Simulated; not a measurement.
## Quasiparticle gap of PbI2 (P6_3mc)

How far does one-shot GW move the LDA gap of PbI2 (P6_3mc)?

Program: an electronic-structure code. Level of theory: LDA, then G0W0 on it, plane waves, PAW. Results are calculated unless marked as measured.

Report form: the programs' logs are mostly left out.

In doubt: masses and optical values from hybrid runs of this build are listed as unsure (in some of the runs), which bears on the screening that GW takes from such a start.

**1. The structure**

It takes space group P6_3mc (No. 186, hexagonal). The conventional cell has a = 4.557 Å, b = 4.557 Å, c = 13.958 Å, α = 90.00°, β = 90.00°, γ = 120.00°. Pb has 6 I at 3.22 Å nearest. Nearest to I lie 3 Pb at 3.22 Å. Nearest to I lie 3 Pb at 3.22 Å. Farther neighbours and most contacts between anions are not listed.

The cell and positions come from the Crystallography Open Database and are kept as given unless a step says otherwise. This is not the form that PbI2 usually takes at ambient conditions. Spin-orbit coupling is left out unless a step names it. The default PAW set here is soft_2. Its files were made with PBE.

**2. Bands along the symmetry lines**

Levels along a band path and on the mesh show where this functional puts the band edges.

This step: DFT, LDA, plane waves, PAW.

input.yaml reads:

```yaml
crystal:
  lattice:
    - [4.557, 0.0, 0.0]
    - [-2.2785, 3.946477765, 0.0]
    - [0.0, 0.0, 13.958]
  atoms:
    - { symbol: Pb, position: [0.3333333333, 0.6666666667, 0.0] }
    - { symbol: Pb, position: [0.6666666667, 0.3333333333, 0.5] }
    - { symbol: I, position: [0.3333333333, 0.6666666667, 0.367] }
    - { symbol: I, position: [0.6666666667, 0.3333333333, 0.867] }
    - { symbol: I, position: [0.0, 0.0, 0.633] }
    - { symbol: I, position: [0.0, 0.0, 0.133] }
kpoints:
  mp_grid: { grid: [6, 6, 2] }
  band_path:
    path:
      - [[0.0, 0.0, 0.0], [0.5, 0.0, 0.0], [0.33333333, 0.33333333, 0.0], [0.0, 0.0, 0.0], [0.0, 0.0, 0.5], [0.5, 0.0, 0.5], [0.33333333, 0.33333333, 0.5], [0.0, 0.0, 0.5]]
      - [[0.5, 0.0, 0.5], [0.5, 0.0, 0.0]]
      - [[0.33333333, 0.33333333, 0.5], [0.33333333, 0.33333333, 0.0]]
    npoints: 10
hamiltonian:
  xc: lda
scf:
  occupations: { method: fermi_dirac, width: 0.02 }
  n_extra_bands: 6
output:
  eigenvalues: true
  write_density: true
  write_potential: true
  elf: true
  volumetric_format: npy
```

Command:

```
$ dft run input.yaml --threads 3 --pin off --max-ram 64512MiB --backend cuda --events-out ev --progress --plain --runs-dir out --devices 1 --max-vram 24GiB  # rebuilt from the run's record
```

Wall time 5.3 s (1 × NVIDIA H100 80GB HBM3 (shared by 3 runs) with 3 threads of AMD EPYC 7R13 (Zen 3), shared host); peak memory 1.2 GiB; 10 s of CPU time.

This step gave:

```
filled bands         : 48
gap                  : 2.031 eV
valence top at       : Γ
conduction bottom at : Γ
least direct gap     : 2.031 eV
```

Over mesh and path the gap is 2.031 eV, direct, at k = Γ.

The electronic bands at the labelled points (eV, zero at the top of the highest nominally filled band):

```tsv
point	band 45	band 46	band 47	band 48	band 49	band 50	band 51	band 52
Γ	-0.74	-0.74	-0.74	0.00	2.03	2.28	3.09	3.09
halfway	-0.76	-0.70	-0.50	-0.19	2.52	3.05	3.46	3.69
M	-1.05	-0.90	-0.77	-0.68	2.70	3.14	3.57	3.87
halfway	-0.97	-0.89	-0.48	-0.46	3.26	3.37	3.59	3.63
K	-1.38	-0.77	-0.27	-0.27	3.19	3.51	3.51	4.17
halfway	-1.04	-0.72	-0.44	-0.14	3.12	3.18	3.27	3.68
Γ	-0.74	-0.74	-0.74	0.00	2.03	2.28	3.09	3.09
halfway	-0.76	-0.76	-0.57	-0.08	2.07	2.25	3.10	3.10
A	-0.81	-0.81	-0.29	-0.29	2.16	2.16	3.14	3.14
halfway	-0.83	-0.83	-0.40	-0.40	2.83	2.83	3.57	3.57
L	-0.95	-0.95	-0.58	-0.58	2.85	2.85	3.79	3.79
halfway	-1.07	-1.07	-0.39	-0.39	3.24	3.24	3.73	3.73
H	-1.17	-1.17	-0.41	-0.41	3.61	3.61	3.67	3.67
halfway	-0.74	-0.74	-0.29	-0.29	3.04	3.04	3.50	3.50
A	-0.81	-0.81	-0.29	-0.29	2.16	2.16	3.14	3.14
jump to L	-0.95	-0.95	-0.58	-0.58	2.85	2.85	3.79	3.79
halfway	-1.09	-0.82	-0.80	-0.56	2.73	3.04	3.63	3.93
M	-1.05	-0.90	-0.77	-0.68	2.70	3.14	3.57	3.87
jump to H	-1.17	-1.17	-0.41	-0.41	3.61	3.61	3.67	3.67
halfway	-1.28	-0.88	-0.33	-0.33	3.33	3.56	3.56	4.02
K	-1.38	-0.77	-0.27	-0.27	3.19	3.51	3.51	4.17
```

Valence density in the ac plane at fractional y = 0.333, with atoms of Pb and I within 0.2 Å of it. It is the smooth field of the valence electrons, not physical close to the nuclei.

Ten steps, logarithmic in the rise over the least value, from '0' (0 e/Å³) to '9' (12 e/Å³), each cell a mean:
```
11111111121111
11001123454321
10001235899642
10001235899642
00000123455321
00000001121110
00000000000000
11111000000000
12221100000001
11211111121111
11111123565421
10001136888642
10001135787642
11111112444321
12221111111111
12221100000001
01111000000000
00000000000000
00000000000000
11111000000000
12221100000001
12221100000001
11211100000000
11211100000000
```
Columns run along a (4.6 Å), rows up along c (14.0 Å). Atoms in or near the plane, at fractional coordinates: Pb at (0.67, 0.50), I at (0.67, 0.87).

ELF in the ac plane at fractional y = 0.333, with atoms of Pb and I within 0.2 Å of it. It is the smooth field of the valence electrons, not physical close to the nuclei.

Ten even steps from '_' (0.00) to '@' (0.74), each cell a mean:
```
::::----::::--**##%%%%**==::
--......::++%%@@%%##%%%%@@**
**::__..++@@@@##======##%%@@
##::__..**@@@@##======##@@@@
==..____--##@@@@@@%%%%@@@@%%
__________..==##%%@@%%##++::
::==++==::..____......______
##@@@@@@%%++::__________..==
%%@@@@@@@@##--..______..::++
##%%@@@@##==::::------::::--
--==++==--::--++++==++++==::
..........--++==..____==++==
..........--==++::..::==++--
==**##**==----==++++++==--::
%%@@@@@@%%++::..::::::..::==
%%@@@@@@@@##--..________::**
++######**==::__________..--
__........__________________
::::--::::..______________..
##%%@@%%##++::__________::++
%%@@@@@@@@##==..______..--**
**##%%####++::..________::==
::--------::..____________..
::------::........::....__..
```
Columns run along a (4.6 Å), rows up along c (14.0 Å). Atoms in or near the plane, at fractional coordinates: Pb at (0.67, 0.50), I at (0.67, 0.87).

**3. One-shot GW**

G0W0 replaces the xc potential by a self-energy built once from the orbitals of the start. Levels are corrected in the window of bands that the input names, at points of the mesh.

This step: G0W0 on LDA, plane waves, PAW.

input.yaml, the sections that differ from step 2:

```yaml
kpoints:
  mp_grid: { grid: [6, 6, 2] }
scf:
  occupations: { method: fixed }
gw:
  n_empty_bands: 1263
  ecut_chi: 170.0
  qp_bands: [v2, c2]
  qp_kpoints: band_edges
  screening: { model: contour_deformation }
# crystal, hamiltonian: as in step 2
# output: removed
```

Elapsed: 2.4 min, on 1 × NVIDIA H100 80GB HBM3 (shared by 3 runs) with 3 threads; peak memory 6.9 GiB; 4.2 min of CPU time.

This step gave:

* bands summed: 1311
* RPA ε∞ on this mesh (eigenvalues): 4.907, 6.608, 6.608
* plane waves in the screening matrix: 1265
* q-points in the mesh: 72
* G0W0 gap over the corrected points: 3.128 eV
* k of the valence top: 0, 0, 0
* k of the conduction bottom: 0, 0, 0
* starting gap on the mesh: 2.031 eV
* Z at the valence top: 0.7634
* Z at the conduction bottom: 0.7952
* least direct G0W0 gap over the corrected points: 3.128 eV

Over all 14 irreducible mesh points the G0W0 gap is 3.128 eV, direct, at k = Γ. The LDA gap of this run on the mesh is 2.031 eV. The two states that bound the G0W0 gap lie that far apart at the start, so the correction of the gap is 3.128 − 2.031 = +1.097 eV.

Labels follow the order of the start: v1 is the top filled band, c1 the lowest empty one; levels that stay degenerate share a row, the window can cut a multiplet, doubted levels are not marked in this list, bands outside the window were not corrected, and the list may be a part of the corrected levels. The levels before and after the correction (eV, zero at the valence-band top of each column):

```tsv
	conduction bottom	valence top
Kohn-Sham	2.03	0.00
G0W0	3.13	0.00
```

```tsv
	level	occupation	energy (eV)
Kohn-Sham	Γ v2	2	-0.741
Kohn-Sham	Γ v1	2	0.000
Kohn-Sham	Γ c1	0	2.031
Kohn-Sham	Γ c2	0	2.282
G0W0	Γ v2	2	-0.844
G0W0	Γ v1	2	0.000
G0W0	Γ c1	0	3.128
G0W0	Γ c2	0	3.343
```

The parts of the quasiparticle energy for the two states that bound the G0W0 gap, in eV on the run's own scale (QP = start + Σx + Σc − Vxc, with Σc at the quasiparticle energy):

```tsv
edge	k	band	start	Σx	Σc	Vxc	Z	QP
valence top	Γ	48	4.856	−17.291	0.931	−15.710	0.763	4.207
conduction bottom	Γ	49	6.888	−7.531	−3.566	−11.543	0.795	7.334
```

**4. Spin-orbit coupling in LDA**

This run has two-component orbitals with spin-orbit coupling.

This step: DFT, LDA with spin-orbit coupling, plane waves, PAW.

input.yaml, the sections that differ from step 3:

```yaml
kpoints:
  mp_grid: { grid: [6, 6, 2] }
  band_path:
    path:
      - [0.0, 0.0, 0.0]
      - [0.5, 0.0, 0.0]
      - [0.33333333, 0.33333333, 0.0]
      - [0.0, 0.0, 0.5]
      - [0.5, 0.0, 0.5]
      - [0.33333333, 0.33333333, 0.5]
    npoints: 1
scf:
  occupations: { method: fixed }
  n_extra_bands: 12
magnetization:
  noncollinear: true
  spin_orbit: true
output:
  eigenvalues: true
# crystal, hamiltonian: as in step 3
# gw: removed
```

Elapsed: 6.5 s, on 1 × NVIDIA H100 80GB HBM3 (shared by 3 runs) with 3 threads; peak memory 1.2 GiB.

This step gave:

```
gap                  : 1.269 eV
valence top at       : Γ
conduction bottom at : Γ
least direct gap     : 1.269 eV
```

Over mesh and listed points the gap is 1.269 eV, direct, at k = Γ. LDA+SOC against LDA: 1.269 − 2.031 = −0.762 eV, with the same mesh, set of files (read in its fully relativistic form for the spin-orbit run) and cutoff, and both edges at the same k points. The spin-orbit run sees mesh and listed points alone, so its gap is an upper bound: the coupling can move an edge off these points, the more so as this crystal has no centre of inversion, and the change over the zone, its sign included where it is small, is not known.

**5. The runs together**

Each gap is the least one over the points named; times are wall times on shared hosts, not benchmarks. A G0W0 time includes the run's own self-consistent start. Runs with listed points see these and the mesh alone, so an edge that moves elsewhere is missed. Rows marked * are further runs, not shown as steps, whose inputs differ from the G0W0 step on the same start in the columns given; solver thresholds can differ too.

```tsv
level	mesh	files, cutoff	bands summed, screening	points	gap (eV)	valence top	conduction bottom	least direct gap (eV)	time
LDA	6×6×2	soft_2 PAW, 420 eV	-	mesh and path	2.031	Γ	Γ	2.031	5.3 s
LDA+SOC	6×6×2	soft_2 PAW, 420 eV	-	mesh and listed points	1.269	Γ	Γ	1.269	6.5 s
G0W0@LDA*	6×6×2	soft_2 PAW, 420 eV	255, 51 eV	all 14 irreducible mesh points	2.872	Γ	Γ	2.872	30 s
G0W0@LDA*	6×6×2	soft_2 PAW, 420 eV	635, 102 eV	all 14 irreducible mesh points	3.037	Γ	Γ	3.037	98 s
G0W0@LDA	6×6×2	soft_2 PAW, 420 eV	1311, 170 eV	all 14 irreducible mesh points	3.128	Γ	Γ	3.128	2.4 min
G0W0@LDA*	6×6×2	soft_2 PAW, 420 eV	1311, 170 eV, plasmon pole	all 14 irreducible mesh points	3.094	Γ	Γ	3.094	4.3 min
```

**6. What came out**

| Property | Result |
| --- | --- |
| LDA gap over mesh and path | 2.031 eV, direct, at k = Γ |
| G0W0@LDA gap over all 14 irreducible mesh points | 3.128 eV, direct, at k = Γ |
| LDA+SOC gap over mesh and listed points | 1.269 eV |
| GW settings | 6×6×2 mesh, 1263 empty bands, screening to 170 eV |
| known limits | finite bands, screening cutoff and k mesh; no spin-orbit coupling in G0W0 |

What this shows: Over all 14 irreducible mesh points the G0W0 gap is 3.128 eV, direct, at k = Γ. The LDA gap of this run on the mesh is 2.031 eV. The two states that bound the G0W0 gap lie that far apart at the start, so the correction of the gap is 3.128 − 2.031 = +1.097 eV. The valence state moves by 4.207 − 4.856 = −0.649 eV and the conduction state by 7.334 − 6.888 = +0.446 eV, on the run's own scale; with 255 bands the edge states move by −0.004 and +0.836 eV, so the split between the edges depends on the bands and cutoff. Both edges that LDA shows over mesh and path lie at k points where levels were corrected. Levels at other points were not corrected, so a lower G0W0 gap elsewhere in the zone is not ruled out. From 255 bands and 51 eV to 1311 bands and 170 eV the gap moves by 3.128 − 2.872 = +0.256 eV (rung by rung 2.872, 3.037, 3.128 eV); bands and screening cutoff rise together, so their parts are not told apart. A line in one over the bands through the two highest rungs gives 3.128 + (3.128 − 3.037) × 635 / (1311 − 635) = 3.213 eV, and through the pair below 3.037 + (3.037 − 2.872) × 255 / (635 − 255) = 3.148 eV. The two differ by 0.065 eV, not under the 0.030 eV asked, so the law does not hold well over these rungs and the limit is not known. With the plasmon pole model in place of the contour deformation model and all else as in the G0W0@LDA row with 1311 bands, the gap differs by 3.094 − 3.128 = −0.034 eV. G0W0 on other starts in this series, not shown as steps and not all at these settings: 3.534 eV on HSE06 (6×6×2, soft_2 PAW, 1311 bands, 170 eV) and 3.728 eV on PBE0 (6×6×2, soft_2 PAW, 1311 bands, 170 eV). LDA+SOC against LDA: 1.269 − 2.031 = −0.762 eV, with the same mesh, set of files (read in its fully relativistic form for the spin-orbit run) and cutoff, and both edges at the same k points. The spin-orbit run sees mesh and listed points alone, so its gap is an upper bound: the coupling can move an edge off these points, the more so as this crystal has no centre of inversion, and the change over the zone, its sign included where it is small, is not known. What spin-orbit coupling does to the G0W0 levels was not computed, so no sum with the G0W0 gap is formed. The G0W0 runs are scalar-relativistic. No pair of G0W0 runs that differ in the mesh alone is shown (6×6×2 is a supercell whose nearest images lie 27 Å apart), so the error from the mesh is not known here. G0W0@LDA runs of this series with other atomic data on the same mesh, not shown as steps, give 3.118 eV (hard PAW, 580 eV, 1928 bands, screening to 221 eV); where bands and cutoffs differ too, the part of the files is not isolated.

[Paths, hosts, dates, memory and timing lines, banners, echoed tables and standing remarks are left out of the program output.]

[Logs are printed without paths, hosts, clocks, repeated set-up lines and the standing remarks that a program may print on its own settings, such as how far it seeks lower states.]

[Runs of the session that timed out or met a known fault of the program may be left out.]

[Cells called generated may have been cut or substituted from an entry of the Crystallography Open Database or the Materials Project.]

[Hosts, paths, dates, database ids (printed as entryN), source tags and the programs' standing remarks are cut or masked in the printed files.]

[Where an RPA ε∞ is given, it is that of the G0W0 mesh and is not shown converged in it. Names of k-points follow the symmetry that the program found, which can be lower than the space group named. Band edges on a path are those of the sampled points; other points can move an edge, and change direct to indirect where valleys lie close.]

[Hybrid gaps are those of their k-mesh and are not shown converged in it.]
